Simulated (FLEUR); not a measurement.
# CrTe2: which magnetic order is lowest, part 3 of 3

Aim: find out whether CrTe2 carries moments, and which collinear order costs least.

FLEUR MaX-R8.1; PBEsol; all-electron FLAPW, Dirac cores, scalar-relativistic bands.

So far, largest spin moment in the muffin-tin sphere (μB): step 2 (start 1: ferro +) 2.80; step 3 (start 2: antiferro q=(0,1/2,1/2) +-) 2.72; step 4 (run 3 (antiferro q=(0,1/2,0) +-)) 2.72.

### Step 5. Order 4, typed as no spin polarisation

A spinless run gives the zero against which the gain from the moments is read.

The k list default-1 (kpts.xml, not shown) is a Γ-centred 6×6×6 mesh.

Input file inp.xml:

```
<?xml version="1.0" encoding="UTF-8" standalone="no"?>
<fleurInput fleurInputVersion="0.39">
   <comment>
      CrTe2
   </comment>
   <calculationSetup>
      <cutoffs Kmax="3.6" Gmax="10.8" GmaxXC="10.8" numbands="0"/>
      <scfLoop itmax="130" minDistance="0.00002" maxIterBroyd="15" imix="Anderson" alpha="0.05" precondParam="0.0" spinf="2.0" sdNocoIR="T"/>
      <coreElectrons ctail="T" frcor="F" kcrel="0" coretail_lmax="0"/>
      <xcFunctional name="PBEs" relativisticCorrections="F"/>
      <magnetism jspins="1"/>
      <soc l_soc="F" theta="0.0" phi="0.0" spav="F"/>
      <expertModes spex="0" secvar="F"/>
      <geometryOptimization l_f="F" forcealpha="1.0" forcemix="BFGS" epsdisp="0.00001" epsforce="0.00001"/>
      <ldaU l_linMix="F" mixParam="0.05" spinf="1.0"/>
   </calculationSetup>
   <cell>
      <bzIntegration valenceElectrons="46.0" mode="hist" fermiSmearingEnergy="0.00110248">
         <kPointListSelection listName="default-1"/>
         <xi:include xmlns:xi="http://www.w3.org/2001/XInclude" href="kpts.xml"> </xi:include>
      </bzIntegration>
      <xi:include xmlns:xi="http://www.w3.org/2001/XInclude" href="sym.xml"> </xi:include>
      <bulkLattice scale="1.0">
         <bravaisMatrix>
            <row-1>    7.3005025735801494     0.0000000000377945     0.0000000000000000</row-1>
            <row-2>   -3.6502512868184205     6.3224206891019152     0.0000000000000000</row-2>
            <row-3>    0.0000000000000000     0.0000000000000000    11.7154576659421856</row-3>
         </bravaisMatrix>
      </bulkLattice>
   </cell>
   <atomSpecies>
      <species name="Chromium (Cr)" element="Cr" atomicNumber="24">
         <mtSphere radius="2.5" gridPoints="827" logIncrement="0.015"/>
         <atomicCutoffs lmax="10" lnonsphr="8"/>
         <electronConfig flipSpins="F">
            <coreConfig>(1s1/2) (2s1/2) (2p1/2) (2p3/2)</coreConfig>
            <valenceConfig>(3s1/2) (3p1/2) (3p3/2) (4s1/2) (3d3/2) (3d5/2)</valenceConfig>
            <stateOccupation state="(4s1/2)" spinUp="0.500000" spinDown="0.500000"/>
            <stateOccupation state="(3d3/2)" spinUp="1.000000" spinDown="1.000000"/>
            <stateOccupation state="(3d5/2)" spinUp="1.500000" spinDown="1.500000"/>
         </electronConfig>
         <energyParameters s="4" p="4" d="3" f="4"/>
         <lo type="SCLO" l="0" n="3" eDeriv="0"/>
         <lo type="SCLO" l="1" n="3" eDeriv="0"/>
      </species>
      <species name="Tellurium (Te)" element="Te" atomicNumber="52">
         <mtSphere radius="2.5" gridPoints="827" logIncrement="0.016"/>
         <atomicCutoffs lmax="10" lnonsphr="8"/>
         <electronConfig flipSpins="F">
            <coreConfig>(1s1/2) (2s1/2) (2p1/2) (2p3/2) (3s1/2) (3p1/2) (3p3/2) (4s1/2) (3d3/2) (3d5/2) (4p1/2) (4p3/2)</coreConfig>
            <valenceConfig>(5s1/2) (4d3/2) (4d5/2) (5p1/2) (5p3/2)</valenceConfig>
            <stateOccupation state="(5p1/2)" spinUp="0.666667" spinDown="0.666667"/>
            <stateOccupation state="(5p3/2)" spinUp="1.333333" spinDown="1.333333"/>
         </electronConfig>
         <energyParameters s="5" p="5" d="5" f="4"/>
         <lo type="SCLO" l="2" n="4" eDeriv="0"/>
      </species>
   </atomSpecies>
   <atomGroups>
      <atomGroup species="Chromium (Cr)">
         <relPos label="                   1">.0000000000 .0000000000 1.000/2.000</relPos>
         <force calculate="T" relaxXYZ="TTT"/>
      </atomGroup>
      <atomGroup species="Tellurium (Te)">
         <relPos label="                   2">1.000/3.000 -1.000/3.000 .2521245300</relPos>
         <relPos label="                   3">-1.000/3.000 1.000/3.000 -.2521245300</relPos>
         <force calculate="T" relaxXYZ="TTT"/>
      </atomGroup>
   </atomGroups>
   <output dos="F" band="F" slice="F">
      <bandDOS minEnergy="-.5*Htr" maxEnergy="0.5*Htr" sigma="0.015" storeEVData="T"/>
      <plotting iplot="0" polar="F">
         <plot TwoD="T" vec1="  1.0  0.0  0.0" vec2="  0.0  1.0  0.0" vec3="  0.0  0.0  1.0" zero="  0.0  0.0  0.0" file="plot"/>
      </plotting>
      <moessbauerParams electricFieldGradient="F" isomerShift="F" coreHyperfine="F" valenceHyperfine="F"/>
   </output>
</fleurInput>
```

Input file crystal.txt:

```
CrTe2
&input film=F cartesian=F /
3.86325959013  0.00000000002  0.00000000000
-1.93162979508  3.34568094646  0.00000000000
0.00000000000  0.00000000000  6.19955321220
1.8897261246
1.0 1.0 1.0

3
24 0.00000000000  0.00000000000  0.50000000000
52 0.33333333333  0.66666666667  0.25212453000
52 0.66666666667  0.33333333333  0.74787547000

&kpt div1=6 div2=6 div3=6 gamma=T /
```

Run with:

```console
OMP_NUM_THREADS=1 inpgen -f crystal.txt > inpgen.log  # inp.xml is then edited as shown
OMP_NUM_THREADS=1 mpirun -n 4 fleur_MPI > fleur.log
```

The log of the run:

```text
[banner, memory and clock lines left out]
Welcome to FLEUR        (www.flapw.de)
      MaX-Release 8.1          (www.max-centre.eu)

 ========== k-point set info ==========
 Selected k-point list: default-1
 k-point list type: mesh
 0 x 0 x 0
 Number of k points: 36

 [... set-up left out ...]
 Iteration:     1   Distance:      21.11777828 me/bohr^3
 Iteration:     2   Distance:      12.42214194 me/bohr^3
 Iteration:     3   Distance:       5.60356721 me/bohr^3
 Iteration:     4   Distance:       6.41728485 me/bohr^3
 Iteration:     5   Distance:       3.11737769 me/bohr^3
[...]
<FermiEnergy value="0.2360266839" units="Htr"/>
         [... left out ...]
         <totalEnergy value="   -14637.8711000038" units="Htr">
            <sumOfEigenvalues value="    -8862.8746282466">
               <coreElectrons value="-8829.3382611322"/>
               <valenceElectrons value="-33.5363671144"/>
            </sumOfEigenvalues>
         [... left out ...]
            <freeEnergy value="-14637.8717722392"/>
            <extrapolationTo0K value="-14637.8714361215"/>
         </totalEnergy>
         <densityConvergence units="me/bohr^3">
            <chargeDensity spin="1" distance="0.0000075467"/>
         </densityConvergence>
      </iteration>
```

Run time: 28 s. Hardware: 4 MPI ranks of Arm Neoverse V1, shared host; peak memory 0.24 GiB; 1.8 min of CPU time.

Read from the output:

- free energy: -398316.7826 eV
- program's band gap on this mesh (in a metal only a level spacing): 0.04742 eV
- final state: non-magnetic (no spin polarisation)

It lies 867 meV a seeded atom over the first start.

### Step 6. Energies of the orders

Free energies are divided by the number of seeded atoms, so that cells of unlike size compare. Wavevectors q in the names are fractions of the primitive cell's reciprocal vectors.

Orders:

| start | final state | typed order kept | energy over the lowest (meV a seeded atom) | largest sphere moment (μB) | net moment (μB a primitive cell) | mesh matched | CPU time (s) |
| --- | --- | --- | --- | --- | --- | --- | --- |
| ferro + | ferromagnetic, with opposed induced moments | yes | 0 | 2.799 | 2.46 | yes | 170 |
| antiferro q=(0,1/2,1/2) +- | antiferromagnetic | yes | 69.28 | 2.722 | 0 | yes | 1765 |
| antiferro q=(0,1/2,0) +- | antiferromagnetic | yes | 65.94 | 2.723 | 0 | yes | 1686 |
| no spin polarisation | non-magnetic | - | 866.9 | 0 | 0 | yes | 110.6 |

### Step 7. Results

| Property | Result |
| --- | --- |
| lowest state found | ferromagnetic (typed ferro +) |
| largest site spin moment | 2.80 μB |
| next finished state | antiferromagnetic, 65.9 meV a seeded atom higher |
| energy gained by spin polarisation | 867 meV a seeded atom |

What this shows: The lowest state found is ferromagnetic, reached from the start ferro +, with moments up to 2.80 μB. The next finished state costs 66 meV a seeded atom. Forming the largest moments gains far more than ordering them, so they should outlast the ordering temperature. Only 4 starts were tried; other patterns of signs, canted and longer-period orders were not.

[Logs and program files are shortened in this print: banners, set-up blocks, solver, clock and traceback lines can be left out without a mark of their own.]

[Logs are printed without paths, hosts, clocks, repeated set-up lines and the standing remarks that a program may print on its own settings, such as how far it seeks lower states.]

[Hosts, paths, dates, database ids (printed as entryN), source tags and the programs' standing remarks are cut or masked in the printed files.]

[Where a cell is said to come from a database of computed structures, the database is the Materials Project.]
